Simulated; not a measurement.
# ZrO2 (Fm-3m): refractive index against wavelength

The refractive index of ZrO2 (Fm-3m) below the direct gap (3.84 eV on the mesh) is read from one computed spectrum, n = √(Re ε).

Symmetry: Fm-3m, No. 225, cubic system. Conventional cell: a = 5.070 Å, b = 5.070 Å, c = 5.070 Å, α = 90.00°, β = 90.00°, γ = 90.00°. Around Zr on site a lie 8 O at 2.20 Å. O on site c is surrounded by 4 Zr at 2.20 Å.

Method: PBE, independent particles, k-mesh 8×8×8 with interpolation inside its cells, Gaussian parameter 0.1 eV.

Launch of the response step: `dft run input.yaml --threads 4 --pin off --max-ram 8192MiB --backend cpu --events-out ev --progress --plain --runs-dir out`. The run took 3 s, on 4 threads of Intel(R) Xeon(R) Platinum 8375C CPU @ 2.90GHz (Ice Lake) (shared host).

```tsv
wavelength (nm)	photon energy E (eV)	n
1310	0.946	2.4467
1064	1.165	2.4559
850	1.459	?
700	1.771	2.4939
633	1.959	2.5100
532	2.331	2.5495
450	2.755	2.6113
```

In the single-oscillator model n² − 1 = E₀E_d/(E₀² − E²), so 1/(n² − 1) = E₀/E_d − E²/(E₀E_d) is linear in E².

Working, on the rows shown:

| x = E² (eV²) | y = 1/(n² − 1) |
| --- | --- |
| 0.895757 | 0.200548 |
| 1.35784 | 0.19875 |
| 3.13716 | 0.191588 |
| 3.83641 | 0.188676 |
| 5.43137 | 0.18182 |
| 7.59115 | 0.171854 |

Means: x̄ = 3.7083, ȳ = 0.18887. Σ(x − x̄)(y − ȳ) = -0.1359, Σ(x − x̄)² = 31.82. Slope = -0.1359 / 31.82 = -0.004269; intercept = ȳ − slope · x̄ = 0.2047. Turned back into n, the line misses the rows shown by at most 0.0029.

Question: Predict the last column of the withheld row from the fit.

Answer: At x = 2.1276 the line gives y = 0.19562, that is 2.4722. The run gave 2.4719, so the interpolation is off by 0.00033, 0.2 % of the range in the table.

Refitted with all rows, the slope is -0.004272 and the intercept 0.20472. These give E₀ = √(intercept/−slope) = 6.92 eV and E_d = E₀/intercept = 33.8 eV; E₀ is 1.8 times the direct gap. The electronic limit at long wavelengths, without lattice vibrations, is n = √(1 + 1/intercept) = 2.426. The cell comes from an older database entry, whose edges can be off by a per cent or so. Excitons are left out and so are local fields; PBE gaps are as a rule too small. Spin-orbit coupling is left out.

[Logs are printed without paths, hosts, clocks, repeated set-up lines and the standing remarks that a program may print on its own settings, such as how far it seeks lower states.]
